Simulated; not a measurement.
# AlNi (Pm-3m): modes against uniaxial strain along [110]

Aim: how do the optical modes of AlNi (Pm-3m) shift and split under this strain?

Method: DFT LDA, scalar-relativistic, plane waves, PAW; PAW set soft_1.

This is a report of a sequence of runs, with most program output left out.

The database entry behind the starting cell differs from later determinations by our own check (about 0.2 % short), so it need not match the best structure at ambient conditions.

### 1. The structure

It takes space group Pm-3m (No. 221, cubic). The conventional cell has a = 2.881 Å, b = 2.881 Å, c = 2.881 Å, α = 90.00°, β = 90.00°, γ = 90.00°. Nearest to Al lie 8 Ni at 2.50 Å. Ni has 8 Al at 2.50 Å nearest. Farther neighbours are not listed.

### 2. A rough relaxation first

The start is far from rest, so a relaxation with loose tolerances brings it close first.

input.yaml reads:

```yaml
crystal:
  lattice:
    - [2.881, 0.0, 0.0]
    - [0.0, 2.881, 0.0]
    - [0.0, 0.0, 2.881]
  atoms:
    - { symbol: Al, position: [0.0, 0.0, 0.0] }
    - { symbol: Ni, position: [0.5, 0.5, 0.5] }
kpoints:
  mp_grid: { grid: [8, 8, 8] }
hamiltonian:
  xc: lda
  pseudopotentials: { kind: paw, paw: { folder: soft_1 }, xc_functional: pbe }
scf:
  occupations: { method: gaussian, width: 0.1 }
output:
  forces: true
  stress: true
  eigenvalues: true
relax:
  adjacent_minimum: "off"
  f_tol: 0.05
  max_steps: 80
  cell: { stress_tol: 0.5 }
```

The run is started by

```sh
dft run input.yaml --threads 4 --pin off --max-ram 10240MiB --backend cpu --events-out ev --progress --plain --runs-dir out
```

Wall time 2.1 s (4 threads of Intel Xeon Platinum 8375C at 2.90GHz (Ice Lake), shared host); peak memory 0.35 GiB.

This run has no spin polarisation, although Ni can carry a moment.

The steps of the relaxation:

| step | energy less that of the first step (eV) | largest force component (eV/Å) | pressure (GPa) | volume (Å³) |
| --- | --- | --- | --- | --- |
| 1 | 0.0000 | 0.0000 | -8.41 | 23.91 |
| 2 | -0.0276 | 0.0000 | -3.44 | 23.18 |
| 3 | -0.0325 | 0.0000 | 0.32 | 22.70 |
| 4* | -0.0323 | 0.0000 | 0.29 | 22.70 |

Relaxation steps marked * repeat the geometry before them on a plane-wave basis chosen anew for their cell, so energy and pressure can jump there.

The run keeps the 48 symmetry operations that it works with, so distortions that break them were not tested.

| conventional cell, symmetrised | before | after | change |
| --- | --- | --- | --- |
| a (Å) | 2.881 | 2.831 | -1.7 % |
| b (Å) | 2.881 | 2.831 | -1.7 % |
| c (Å) | 2.881 | 2.831 | -1.7 % |
| volume (Å³/atom) | 11.96 | 11.35 | -5.1 % |

The relaxed structure:

```
Al Ni
1.0
     2.83146    0.00000    0.00000
     0.00000    2.83146    0.00000
     0.00000    0.00000    2.83146
Al Ni
1 1
Direct
  0.00000 0.00000 0.00000
  0.50000 0.50000 0.50000
```

This step gave:

| Item | Value |
| --- | --- |
| pressure | 0.2934 GPa |
| volume per atom | 11.35 Å³ |
| gap on the k-mesh | 0 eV |

In this step the volume went from 11.96 to 11.35 Å³/atom.

### 3. Relaxation

Harmonic phonons are second derivatives at a point where the forces vanish, and they are wanted at zero stress, so atoms and cell are relaxed first.

input.yaml, the sections that differ from step 2:

```yaml
crystal:
  lattice:
    - [2.8314582942, 0.0, 0.0]
    - [0.0, 2.8314582942, 0.0]
    - [0.0, 0.0, 2.8314582942]
  atoms:
    - { symbol: Al, position: [0.0, 0.0, 0.0] }
    - { symbol: Ni, position: [0.5, 0.5, 0.5] }
kpoints:
  mp_grid: { grid: [14, 14, 14] }
output:
  forces: true
  stress: true
  eigenvalues: true
  write_density: true
  write_potential: true
  elf: true
  volumetric_format: npy
relax:
  adjacent_minimum: "off"
  f_tol: 0.005
  max_steps: 80
  cell: { stress_tol: 0.05 }
# hamiltonian, scf: as in step 2
```

Run time: 4.6 s. Hardware: 4 threads; peak memory 0.41 GiB; 15 s of CPU time.

Little changed from the start: no atom moved by 0.005 Å and no cell edge by 0.1 %.

This step gave:

| Property | Result |
| --- | --- |
| pressure | 9.52e-4 GPa |
| volume per atom | 11.36 Å³ |

Valence density in the ac plane at fractional y = 0.500, with atoms of Ni within 0.2 Å of it. It is the smooth field of the valence electrons, not physical close to the nuclei.

Ten steps, logarithmic in the rise over the least value, from '_' (0 e/Å³) to '@' (50 e/Å³):
```
______________________________
______________________________
____________........__________
________....::----::....______
________..--++****++--..______
______..::++##%%%%##++::..____
______..--**%%@@@@%%**--..____
______..--**%%@@@@%%**--..____
______..::++##%%%%##++::..____
________..--++****++--..______
________....::----::....______
____________........__________
______________________________
______________________________
______________________________
```
Columns run along a (2.8 Å), rows up along c (2.8 Å). Atoms in or near the plane, at fractional coordinates: Ni at (0.50, 0.50).

ELF in the ac plane at fractional y = 0.500, with atoms of Ni within 0.2 Å of it. It is the smooth field of the valence electrons, not physical close to the nuclei.

Ten even steps from '0' (0.17) to '9' (0.97):
```
333322111122333
333210000001233
332100000000123
321000000000012
220000244200002
210002688620001
210004899840001
210004899840001
210002688620001
220000244200002
321000000000012
332100000000123
333210000001233
333322111122333
433332222223333
```
Columns run along a (2.8 Å), rows up along c (2.8 Å). Atoms in or near the plane, at fractional coordinates: Ni at (0.50, 0.50).

Electrostatic potential energy in the ac plane at fractional y = 0.500, with atoms of Ni within 0.2 Å of it. With pseudopotentials it is smooth inside the atoms' cores, unlike the true potential.

Ten even steps from '_' (-12 eV) to '@' (18 eV):
```
%%%%%%%%%%%%%%%%%%%%%%%%%%%%%%
%%%%%%%%%%%%%%####%%%%%%%%%%%%
%%%%%%%%##**==----==**##%%%%%%
%%%%%%##++::________::++##%%%%
@@%%%%**::__..----..__::**%%%%
@@%%%%==__..**@@@@**..__==%%%%
@@%%##--__--@@@@@@@@--__--##%%
@@%%##--__--@@@@@@@@--__--##%%
@@%%%%==__..**@@@@**..__==%%%%
@@%%%%**::__..----..__::**%%%%
%%%%%%##++::________::++##%%%%
%%%%%%%%##**==----==**##%%%%%%
%%%%%%%%%%%%%%####%%%%%%%%%%%%
%%%%%%%%%%%%%%%%%%%%%%%%%%%%%%
%%%%%%%%%%@@@@@@@@@@@@%%%%%%%%
```
Columns run along a (2.8 Å; values clipped at the 3rd and 97th percentile), rows up along c (2.8 Å). Atoms in or near the plane, at fractional coordinates: Ni at (0.50, 0.50).

In this step the volume went from 11.35 to 11.36 Å³/atom.

### 4. Tight relaxation

Phonons need small forces and stress, so the relaxation is finished with tight tolerances on 16×16×16 k points.

input.yaml reads:

```yaml
crystal:
  lattice:
    - [2.832259995, 0.0, 0.0]
    - [0.0, 2.832259995, 0.0]
    - [0.0, 0.0, 2.832259995]
  atoms:
    - { symbol: Al, position: [0.0, 0.0, 0.0] }
    - { symbol: Ni, position: [0.5, 0.5, 0.5] }
kpoints:
  mp_grid: { grid: [16, 16, 16] }
hamiltonian:
  xc: lda
  pseudopotentials: { kind: paw, paw: { folder: soft_1 }, xc_functional: pbe }
scf:
  occupations: { method: methfessel_paxton, width: 0.2 }
output:
  forces: true
  stress: true
  eigenvalues: true
relax:
  adjacent_minimum: "off"
  f_tol: 0.001
  max_steps: 60
  cell: { stress_tol: 0.01 }
```

Run time: 5 s. Hardware: 4 threads; peak memory 0.43 GiB.

Little changed from the start: no atom moved by 0.005 Å and no cell edge by 0.1 %.

Numbers from this step:

* pressure: 0.001145 GPa

The forces vanish by symmetry and the pressure is 0.001 GPa, within the tolerances set. The cell now holds 11.36 Å³/atom.

### 5. Zone-centre response at rest

The force constants come from the linear response of the density to a displacement.

The modes at rest are the reference of the series.

input.yaml, the sections that differ from step 4:

```yaml
crystal:
  lattice:
    - [2.8319166168, 0.0, 0.0]
    - [0.0, 2.8319166168, 0.0]
    - [0.0, 0.0, 2.8319166168]
  atoms:
    - { symbol: Al, position: [0.0, 0.0, 0.0] }
    - { symbol: Ni, position: [0.5, 0.5, 0.5] }
output:
  eigenvalues: true
phonons:
  method: dfpt
# kpoints, hamiltonian, scf: as in step 4
# relax: removed
```

It took 13 s on 4 threads; peak memory 0.74 GiB; 43 s of CPU time.

This step gave:

* sum-rule residual before enforcement: 1.14e-4 eV/Å²
* point group: m-3m
* highest optical mode at the zone centre (no LO-TO term): 307.3 cm⁻¹
* lowest optical zone-centre mode: 307.3 cm⁻¹

Patterns of degenerate modes are one choice out of their space. Modes at Γ, with each element's share of the kinetic energy:

| mode | frequency (cm⁻¹) | symmetry | Al % | Ni % |
| --- | --- | --- | --- | --- |
| 1 | 0.0 | acoustic | 31 | 69 |
| 2 | 0.0 | acoustic | 31 | 69 |
| 3 | 0.0 | acoustic | 31 | 69 |
| 4 | 307.3 | T1u | 69 | 31 |
| 5 | 307.3 | T1u | 69 | 31 |
| 6 | 307.3 | T1u | 69 | 31 |

Displacements in mode 4 (307.3 cm⁻¹), the largest set to 1:
```
Al1  0.00  0.00  1.00
Ni2  0.00  0.00 -0.46
```

Before it was imposed, the acoustic sum rule was missed by 1.1e-4 eV/Å². Small misses are needed for a sound result but don't prove that mesh and cutoff are converged. The lowest optical mode is real, 307 cm⁻¹.

### 6. A member of the series: uniaxial strain of +4 % along [110]

The cell takes a uniaxial strain of +4 % along [110]. The strained length and the angles are held, while the rest of the cell and the atoms relax.

input.yaml, the sections that differ from step 5:

```yaml
crystal:
  lattice:
    - [2.8917905436, 0.0534027379, 0.0]
    - [0.0534027379, 2.8917905436, 0.0]
    - [0.0, 0.0, 2.7820255421]
  atoms:
    - { symbol: Al, position: [0.0, 0.0, 0.0] }
    - { symbol: Ni, position: [0.5, 0.5, 0.5] }
  conventional_axes: [[1, 1, 0], [-1, 1, 0], [0, 0, 1]]
output:
  forces: true
  stress: true
  eigenvalues: true
relax:
  adjacent_minimum: "off"
  f_tol: 0.001
  max_steps: 60
  cell: { stress_tol: 0.01, fix: [a, angles] }
# kpoints, hamiltonian, scf: as in step 5
# phonons: removed
```

Run time: 21 s. Hardware: 4 threads; peak memory 0.57 GiB; 75 s of CPU time.

Step by step:

| step | energy less that of the first step (eV) | largest force component (eV/Å) | pressure (GPa) | volume (Å³) |
| --- | --- | --- | --- | --- |
| 1 | 0.0000 | 0.0000 | -3.84 | 23.26 |
| 2 | -0.0004 | 0.0000 | -3.38 | 23.20 |
| 3 | -0.0006 | 0.0000 | -2.95 | 23.14 |
| 4 | -0.0006 | 0.0000 | -2.97 | 23.14 |
| 5 | -0.0006 | 0.0000 | -2.98 | 23.14 |
| 6* | -0.0005 | 0.0000 | -2.98 | 23.14 |

Relaxation steps marked * repeat the geometry before them on a plane-wave basis chosen anew for their cell, so energy and pressure can jump there.

Forces are held to the 8 operations that the run works with; a distortion that breaks them can't arise in this run.

| conventional cell, symmetrised | before | after | change |
| --- | --- | --- | --- |
| a (Å) | 4.014 | 4.020 | +0.1 % |
| b (Å) | 4.165 | 4.165 | +0.0 % |
| c (Å) | 2.782 | 2.765 | -0.6 % |
| volume (Å³/atom) | 11.63 | 11.57 | -0.5 % |

The relaxed structure:

```
Al Ni
1.0
     2.89374    0.05146    0.00000
     0.05146    2.89374    0.00000
     0.00000    0.00000    2.76461
Al Ni
1 1
Direct
  0.00000 0.00000 0.00000
  0.50000 0.50000 0.50000
```

This step gave:

```yaml
pressure: -2.983 GPa
volume_per_atom: 11.57 Å³
```

The forces vanish by symmetry.

### 7. Modes of this member: uniaxial strain of +4 % along [110]

The zone-centre modes follow for uniaxial strain of +4 % along [110].

input.yaml, the sections that differ from step 6:

```yaml
crystal:
  lattice:
    - [2.8937374559, 0.0514558256, 0.0]
    - [0.0514558256, 2.8937374559, 0.0]
    - [0.0, 0.0, 2.7646104503]
  atoms:
    - { symbol: Al, position: [0.0, 0.0, 0.0] }
    - { symbol: Ni, position: [0.5, 0.5, 0.5] }
output:
  eigenvalues: true
phonons:
  method: dfpt
# kpoints, hamiltonian, scf: as in step 6
# relax: removed
```

Run time: 51 s. Hardware: 4 threads; peak memory 1.5 GiB; 2.9 min of CPU time.

Numbers from this step:

```yaml
sum_rule_residual_before_enforcement: 2.88e-5 eV/Å²
point_group: mmm
highest_optical_mode_at_the_zone_centre_no_lo_to_term: 321.6 cm⁻¹
lowest_optical_zone_centre_mode: 268.2 cm⁻¹
```

Patterns of degenerate modes are one choice out of their space. The modes at Γ (shares of kinetic energy by element, %):

| mode | frequency (cm⁻¹) | symmetry | Al % | Ni % |
| --- | --- | --- | --- | --- |
| 1 | 0.0 | acoustic | 31 | 69 |
| 2 | 0.0 | acoustic | 31 | 69 |
| 3 | 0.0 | acoustic | 31 | 69 |
| 4 | 268.2 | B2u | 69 | 31 |
| 5 | 294.8 | B1u | 69 | 31 |
| 6 | 321.6 | B3u | 69 | 31 |

Displacements in mode 4 (268.2 cm⁻¹), the largest set to 1:
```
Al1  1.00  1.00  0.00
Ni2 -0.46 -0.46  0.00
```

Displacements in mode 5 (294.8 cm⁻¹), the largest set to 1:
```
Al1  0.00  0.00  1.00
Ni2  0.00  0.00 -0.46
```

The lowest optical mode is real, 268 cm⁻¹, and the highest lies at 321.6 cm⁻¹.

For the highest optical mode at the zone centre (no LO-TO term), step 5 gave 307 cm⁻¹; this run, with strain 4 %, gives 322 cm⁻¹ (+5 %).

### 8. A member of the series: uniaxial strain of -4 % along [110]

The cell takes a uniaxial strain of -4 % along [110]. The strained length and the angles are held, while the rest of the cell and the atoms relax.

input.yaml, the sections that differ from step 7:

```yaml
crystal:
  lattice:
    - [2.7689982898, -0.0503583376, 0.0]
    - [-0.0503583376, 2.7689982898, 0.0]
    - [0.0, 0.0, 2.9014386617]
  atoms:
    - { symbol: Al, position: [0.0, 0.0, 0.0] }
    - { symbol: Ni, position: [0.5, 0.5, 0.5] }
  conventional_axes: [[1, 1, 0], [-1, 1, 0], [0, 0, 1]]
output:
  forces: true
  stress: true
  eigenvalues: true
relax:
  adjacent_minimum: "off"
  f_tol: 0.001
  max_steps: 60
  cell: { stress_tol: 0.01, fix: [a, angles] }
# kpoints, hamiltonian, scf: as in step 7
# phonons: removed
```

Wall time 32 s (4 threads); peak memory 0.6 GiB.

Relaxation path:

| step | energy less that of the first step (eV) | largest force component (eV/Å) | pressure (GPa) | volume (Å³) |
| --- | --- | --- | --- | --- |
| 1 | 0.0000 | 0.0000 | 4.46 | 22.24 |
| 2 | -0.0007 | 0.0000 | 3.75 | 22.32 |
| 3 | -0.0012 | 0.0000 | 2.92 | 22.41 |
| 4 | -0.0012 | 0.0000 | 2.92 | 22.41 |
| 5 | -0.0012 | 0.0000 | 2.93 | 22.41 |
| 6* | -0.0012 | 0.0000 | 2.93 | 22.41 |
| 7 | -0.0012 | 0.0000 | 2.92 | 22.41 |
| 8* | -0.0012 | 0.0000 | 2.92 | 22.41 |

Relaxation steps marked * repeat the geometry before them on a plane-wave basis chosen anew for their cell, so energy and pressure can jump there.

The run keeps the 8 symmetry operations that it works with, so distortions that break them were not tested.

| conventional cell, symmetrised | before | after | change |
| --- | --- | --- | --- |
| a (Å) | 3.845 | 3.845 | +0.0 % |
| b (Å) | 3.987 | 3.978 | -0.2 % |
| c (Å) | 2.901 | 2.931 | +1.0 % |
| volume (Å³/atom) | 11.12 | 11.21 | +0.8 % |

The relaxed structure:

```xyz
2
Lattice="2.7656 -0.0470 0.0000 -0.0470 2.7656 0.0000 0.0000 0.0000 2.9312" Properties=species:S:1:pos:R:3 pbc="T T T"
Al    0.0000    0.0000    0.0000
Ni    1.3593    1.3593    1.4656
```

This step gave:

| Quantity | Value |
| --- | --- |
| pressure | 2.920 GPa |
| volume per atom | 11.21 Å³ |

The forces vanish by symmetry.

The cell grew by 0.8 % in volume.

### 9. Modes of this member: uniaxial strain of -4 % along [110]

The zone-centre modes follow for uniaxial strain of -4 % along [110].

input.yaml, the sections that differ from step 8:

```yaml
crystal:
  lattice:
    - [2.7656258764, -0.0469859242, 0.0]
    - [-0.0469859242, 2.7656258764, 0.0]
    - [0.0, 0.0, 2.9312215361]
  atoms:
    - { symbol: Al, position: [0.0, 0.0, 0.0] }
    - { symbol: Ni, position: [0.5, 0.5, 0.5] }
output:
  eigenvalues: true
phonons:
  method: dfpt
# kpoints, hamiltonian, scf: as in step 8
# relax: removed
```

The job ended after 49 s (4 threads; peak memory 1.4 GiB).

Numbers from this step:

```
sum-rule residual before enforcement                    : 1.34e-4 eV/Å²
highest optical mode at the zone centre (no LO-TO term) : 333.7 cm⁻¹
lowest optical zone-centre mode                         : 288.4 cm⁻¹
```

Patterns of degenerate modes are one choice out of their space. Modes at Γ, with each element's share of the kinetic energy:

| mode | frequency (cm⁻¹) | symmetry | Al % | Ni % |
| --- | --- | --- | --- | --- |
| 1 | 0.0 | acoustic | 31 | 69 |
| 2 | 0.0 | acoustic | 31 | 69 |
| 3 | 0.0 | acoustic | 31 | 69 |
| 4 | 288.4 | B2u | 69 | 31 |
| 5 | 320.0 | B1u | 69 | 31 |
| 6 | 333.7 | B3u | 69 | 31 |

Displacements in mode 4 (288.4 cm⁻¹), the largest set to 1:
```
Al1 -1.00  1.00  0.00
Ni2  0.46 -0.46  0.00
```

Displacements in mode 5 (320.0 cm⁻¹), the largest set to 1:
```
Al1  0.00  0.00  1.00
Ni2  0.00  0.00 -0.46
```

The lowest optical mode is real, 288 cm⁻¹, and the highest lies at 333.7 cm⁻¹.

Between step 5 and this run (strain -4 %) the value for the highest optical mode at the zone centre (no LO-TO term) moves from 307 cm⁻¹ to 334 cm⁻¹ (+9 %).

### 10. All members side by side

The members are set side by side, also those not shown above.

Stress is positive in compression; energies are extrapolated to zero smearing, and E0 is that at rest; the edges not held and the atoms are relaxed in each cell; all runs use 16×16×16 k points and Methfessel-Paxton smearing of 0.2 eV. State of the crystal along the series:

| strain (%) | stress along the axis (GPa) | free strain along [-110] (%) | free strain along [001] (%) | E - E0 (meV/atom) |
| --- | --- | --- | --- | --- |
| -4 | 8.76 | -0.6817 | 3.507 | 13.47 |
| -3 | 6.803 | -0.4435 | 2.455 | 7.708 |
| -2 | 4.69 | -0.2378 | 1.503 | 3.482 |
| -1 | 2.421 | -0.08168 | 0.6746 | 0.8828 |
| 0 | 0.001145 | 0 | 0 | 0 |
| 1 | -2.438 | 0.05382 | -0.5902 | 0.8816 |
| 2 | -4.771 | 0.121 | -1.165 | 3.472 |
| 3 | -6.936 | 0.2285 | -1.762 | 7.628 |
| 4 | -8.939 | 0.366 | -2.377 | 13.18 |

Optical modes are counted from below at rest and tracked from member to member by their patterns, and modes that stay within 0.3 cm⁻¹ of each other stand once; labels, where given, are those at rest; the edges not held and the atoms are relaxed in each cell; all runs use 16×16×16 k points and Methfessel-Paxton smearing of 0.2 eV. Optical modes along the series:

| strain (%) | optical mode 1 T1u, moving along [110] (cm⁻¹) | optical mode 2 T1u, moving along [001] (cm⁻¹) | optical mode 3 T1u, moving along [-110] (cm⁻¹) |
| --- | --- | --- | --- |
| -4 | 333.7 | 320 | 288.4 |
| -3 | 329 | 316.9 | 293.5 |
| -2 | 323.1 | 313.7 | 298.3 |
| -1 | 315.9 | 310.5 | 302.9 |
| 0 | 307.3 | 307.3 | 307.3 |
| 1 | 297.8 | 304 | 311.4 |
| 2 | 287.9 | 300.9 | 315.2 |
| 3 | 278.1 | 297.8 | 318.6 |
| 4 | 268.2 | 294.8 | 321.6 |

Value and slope at zero strain of a cubic (a lower polynomial where under five rows exist) through the rows within 2 % of rest. Slopes at rest:

| mode | frequency (cm⁻¹) | shift per percent of strain (cm⁻¹) | shift per GPa of compressive stress (cm⁻¹) |
| --- | --- | --- | --- |
| optical mode 1 T1u, moving along [110] | 307.3 | -9.18 | 3.75 |
| optical mode 2 T1u, moving along [001] | 307.3 | -3.26 | 1.33 |
| optical mode 3 T1u, moving along [-110] | 307.3 | 4.29 | -1.75 |

### 11. Outcome

```
members                                                          : 9
highest optical mode at the zone centre (no LO-TO term), at rest : 307.3 cm⁻¹
Young’s modulus along [110]                                      : 245 GPa
optical mode 1 T1u, moving along [110], shift per percent        : -9.18 cm⁻¹
optical mode 2 T1u, moving along [001], shift per percent        : -3.26 cm⁻¹
optical mode 3 T1u, moving along [-110], shift per percent       : 4.29 cm⁻¹
```

**Reading.** The stress changes by 2.45 GPa for each percent, a Young’s modulus of 245 GPa along [110]. For each percent the free edges respond with 0.06 % along [-110] and -0.62 % along [001]. The strain lowers the symmetry: the level at 307.3 cm⁻¹ splits, into 333.7, 320.0 and 288.4 cm⁻¹ at -4 %. The fastest shift in the table of slopes is -9.2 cm⁻¹ for each percent (optical mode 1 T1u, moving along [110]), or 3.8 cm⁻¹ for each GPa of compressive stress. For small strain, the measured shift of a line that Raman or infrared light can see, divided by its slope, estimates the stress, if the state of stress is of this kind. These are harmonic frequencies at zero temperature: anharmonic shifts, linewidths and thermal expansion are left out. With no gap, or one that is small against the smearing, the frequencies hang on the k mesh and the smearing, most of all near Kohn anomalies. The runs are without spin polarisation, although the cell has an odd electron count. The PAW files were made for PBE; the program adapts parts of them to the functional of the run, but their partial waves stay those of PBE, an approximation that was not tested in this session. Only the zone centre was solved, so an instability at another wavevector cannot show here.

[Logs are printed without paths, hosts, clocks, repeated set-up lines and the standing remarks that a program may print on its own settings, such as how far it seeks lower states.]

[Hosts, paths, dates, database ids (printed as entryN), source tags and the programs' standing remarks are cut or masked in the printed files.]
